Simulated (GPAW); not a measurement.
# Optical spectrum of GaN, level by level, part 2 of 2

How far do the settings move the optical read-outs of GaN?

GPAW 26.7.0; DFT, PBE, plane-wave PAW (GPAW data sets), scalar-relativistic, RPA, optical limit.

So far, electronic dielectric constant ε∞, mean over x, y and z (by symmetry where fewer were run): step 3 (dielectric function, RPA) 5.65.

## Step 7: ALDA kernel with scissors of 0.5 eV

Level of this step: DFT, PBE, plane-wave PAW (GPAW data sets), scalar-relativistic, linear-response TDDFT with the ALDA kernel, optical limit (GPAW).

ALDA on top of RPA lets exchange and correlation respond too.

Input file df.py:

```python
from gpaw.response.df import DielectricFunction

df = DielectricFunction('full.gpw', frequencies={'type': 'nonlinear', 'domega0': 0.03, 'omega2': 8},
                        ecut=70,
                        eta=0.12,
                        nbands=20,
                        eshift=0.5,
                        txt='df.txt')
for direction in ['x']:
    df.get_dielectric_function(xc='ALDA', direction=direction, filename=f'df_{direction}.csv')
```

Run with:

```console
OMP_NUM_THREADS=1 python df.py
```

The log of the run:

```text
Using integrator: PointIntegrator
NonLinearFrequencyDescriptor(from 0.000 to 54.352 eV, 476 points)
Nonperiodic BCs:  [False False False]
Using integrator: PointIntegrator
NonLinearFrequencyDescriptor(from 0.000 to 54.352 eV, 476 points)
Nonperiodic BCs:  [False False False]

Calculating chi0 body with:
    Ground state adapter containing:
    Number of spins: 1
    Number of kpoints: 4096
    Number of irreducible kpoints: 145
    Number of completely occupied states: 4
    Number of partially occupied states: 4

    Linear response parametrization:
    q_c: [0.0, 0.0, 0.0]
[...]
Calculating chi0 optical extensions with:
    Ground state adapter containing:
    Number of spins: 1
    Number of kpoints: 4096
    Number of irreducible kpoints: 145
    Number of completely occupied states: 4
    Number of partially occupied states: 4

    Linear response parametrization:
    Number of frequency points: 476
    Planewave cutoff: 70.0
    Number of bands: 20
    Number of planewaves: 27
    Broadening (eta): 0.12
Integrating chi0 head and wings.

Symmetries of q_c:
    Direct symmetries (Uq -> q): 24
    Indirect symmetries (TUq -> q): 24
In total 48 allowed symmetries.

145 groups of equivalent kpoints. 96.4599609375% reduction.

Integral kind: spectral function wings
```

Run time: 5.7 s. Hardware: 1 thread of Arm Neoverse V2, shared host; peak memory 0.4 GiB.

This step gave:

- electronic dielectric constant ε∞, mean over x, y and z (by symmetry where fewer were run): 5.525
- main peak of Im epsilon, first axis: 7.025 eV

The runs together. Im ε against photon energy; read off at these points:

```tsv
photon energy (eV)	base run	ALDA kernel with scissors of 0.5 eV
0.000	0	0
0.250	0.0106	0.00761
0.500	0.0222	0.0156
0.750	0.0361	0.0245
1.000	0.0552	0.0350
1.250	0.0876	0.0484
1.500	0.174	0.0677
1.750	0.586	0.101
2.000	0.489	0.192
2.250	1.57	0.619
2.500	1.22	0.526
2.750	1.37	1.66
3.000	1.67	1.31
3.139	2.31	1.21
3.250	1.97	1.48
3.500	1.51	1.83
3.750	1.79	2.12
4.000	2.30	1.63
4.250	2.03	2.00
4.500	2.39	2.54
4.750	2.31	2.26
5.000	2.81	2.69
5.250	3.48	2.62
5.500	3.54	3.22
5.750	4.95	3.98
6.000	5.73	4.04
6.250	5.80	5.81
6.500	7.71	6.50
6.548	7.90	6.23
6.750	7.12	6.63
7.000	6.95	8.64
7.041	6.89	8.69
7.250	8.05	7.62
7.323	8.21	7.66
7.500	8.19	7.29
7.750	6.00	8.30
8.000	5.17	7.94
8.250	4.15	5.72
8.500	3.58	5.00
8.750	3.51	3.93
9.000	4.87	3.43
9.218	5.85	3.49
9.250	5.80	3.56
9.500	5.63	5.18
9.684	5.51	6.26
9.750	5.57	6.15
10.000	5.14	5.90
10.250	4.13	5.79
10.500	4.20	5.21
10.750	3.92	4.20
11.000	3.85	4.27
11.250	4.14	4.00
11.500	5.09	4.03
11.750	5.69	4.42
11.788	5.76	4.54
12.000	5.39	5.40
12.250	4.18	5.92
12.500	4.28	5.37
12.750	4.03	4.10
13.000	2.77	4.23
13.250	2.42	3.86
13.500	2.55	2.64
13.750	2.39	2.36
```

ε∞ goes from 5.65 to 5.52 and the main peak goes from 7.33 to 7.02 eV, at about the same cost with the bands' step included (this step alone took 5.7 s, against 5 s). Kernel and scissors change together here, so their effects are mixed.

## Step 8: ALDA kernel with scissors of 1 eV

Edit df.py of step 7 so:

```diff
@@ -6,3 +6,3 @@
                         nbands=20,
-                        eshift=0.5,
+                        eshift=1,
                         txt='df.txt')
```

Run with:

```console
OMP_NUM_THREADS=1 python df.py
```

The log of the run:

```text
Using integrator: PointIntegrator
NonLinearFrequencyDescriptor(from 0.000 to 54.352 eV, 476 points)
Nonperiodic BCs:  [False False False]
Using integrator: PointIntegrator
NonLinearFrequencyDescriptor(from 0.000 to 54.352 eV, 476 points)
Nonperiodic BCs:  [False False False]

Calculating chi0 body with:
    Ground state adapter containing:
    Number of spins: 1
    Number of kpoints: 4096
    Number of irreducible kpoints: 145
    Number of completely occupied states: 4
    Number of partially occupied states: 4

    Linear response parametrization:
    q_c: [0.0, 0.0, 0.0]
[...]
Calculating chi0 optical extensions with:
    Ground state adapter containing:
    Number of spins: 1
    Number of kpoints: 4096
    Number of irreducible kpoints: 145
    Number of completely occupied states: 4
    Number of partially occupied states: 4

    Linear response parametrization:
    Number of frequency points: 476
    Planewave cutoff: 70.0
    Number of bands: 20
    Number of planewaves: 27
    Broadening (eta): 0.12
Integrating chi0 head and wings.

Symmetries of q_c:
    Direct symmetries (Uq -> q): 24
    Indirect symmetries (TUq -> q): 24
In total 48 allowed symmetries.

145 groups of equivalent kpoints. 96.4599609375% reduction.

Integral kind: spectral function wings
```

It took 5.7 s on 1 thread; peak memory 0.4 GiB.

Numbers from this step:

```
electronic dielectric constant ε∞, mean over x, y and z (by symmetry where fewer were run) : 5.218
main peak of Im epsilon, first axis                                                        : 7.527 eV
```

The Im ε has structure finer than the step of the table below, so its rows give means over 0.5 eV, whole bins alone (the curve runs from 0 to 14.0 eV). Peaks (eV: height): base run 6.55: 7.90, 7.32: 8.21, 9.22: 5.85, 11.79: 5.76; ALDA kernel with scissors of 1 eV 4.16: 2.53, 7.55: 8.68, 8.27: 8.38, 10.17: 6.24, 12.75: 5.94.

The runs together. The Im ε by photon energy; means over each step:

```tsv
photon energy (eV)	base run	ALDA kernel with scissors of 1 eV
0.5	0.0225	0.0113
1.0	0.0573	0.0243
1.5	0.234	0.0422
2.0	0.734	0.0753
2.5	1.26	0.258
3.0	1.74	0.788
3.5	1.50	1.35
4.0	2.18	1.89
4.5	2.22	1.64
5.0	2.85	2.41
5.5	3.74	2.49
6.0	5.57	3.26
6.5	7.06	4.31
7.0	7.25	6.37
7.5	7.65	7.87
8.0	5.25	7.65
8.5	3.62	7.48
9.0	4.81	5.02
9.5	5.60	3.51
10.0	5.03	5.08
10.5	4.11	5.89
11.0	3.90	5.14
11.5	5.01	4.18
12.0	5.20	4.09
12.5	4.17	5.31
13.0	2.99	5.23
13.5	2.51	4.09
```

ε∞ goes from 5.65 to 5.22 and the main peak goes from 7.33 to 7.53 eV, at about the same cost with the bands' step included (this step alone took 5.7 s, against 5 s). Kernel and scissors change together here, so their effects are mixed.

## Step 9: The ladder

Times include the step that made the bands; memory is that of the last step alone.

Times are for 1 thread of Arm Neoverse V2, shared host. Results by setting:

```tsv
no.	run	electronic dielectric constant ε∞, mean over x, y and z (by symmetry where fewer were run)	main peak of Im epsilon, first axis (eV)	time	memory (GiB)
1	dielectric function, RPA	5.649	7.325	35 s	0.21
2	scissors of 2 eV	4.576	9.466	35 s	0.21
3	scissors of 3 eV	4.229	10.46	35 s	0.21
4	ALDA kernel	5.896	6.524	36 s	0.4
5	ALDA kernel with scissors of 0.5 eV	5.525	7.025	36 s	0.4
6	ALDA kernel with scissors of 1 eV	5.218	7.527	36 s	0.4
```

## Step 10: Summary of results

```yaml
electronic_dielectric_constant_eps_infinity_mean_over_x_y_and_z_by_symmetry_where_fewer_were_run_rpa: 5.65
main_peak_of_im_epsilon_first_axis: 7.33 eV
```

What this shows: ε∞ moves most in “scissors of 3 eV” (-25 %), “scissors of 2 eV” (-19 %) and “ALDA kernel with scissors of 1 eV” (-8 %). On the mesh the gap is 1.76 eV and the least direct gap 1.76 eV. Across the runs of step 9 the electronic dielectric constant ε∞, mean over x, y and z (by symmetry where fewer were run) runs from 4.23 (scissors of 3 eV) to 5.90 (ALDA kernel). In the base spectrum excitons and phonon-assisted transitions are missing; PBE gaps are as a rule too small, which pulls the onset down and ε∞ up. The sum runs over mesh points, so small or evenly spaced maxima can still be ripples of the mesh.

[Machine, clock and banner lines and Python warnings are left out of the logs.]

[Logs are printed without paths, hosts, clocks, repeated set-up lines and the standing remarks that a program may print on its own settings, such as how far it seeks lower states.]

[Hosts, paths, dates, database ids (printed as entryN), source tags and the programs' standing remarks are cut or masked in the printed files.]
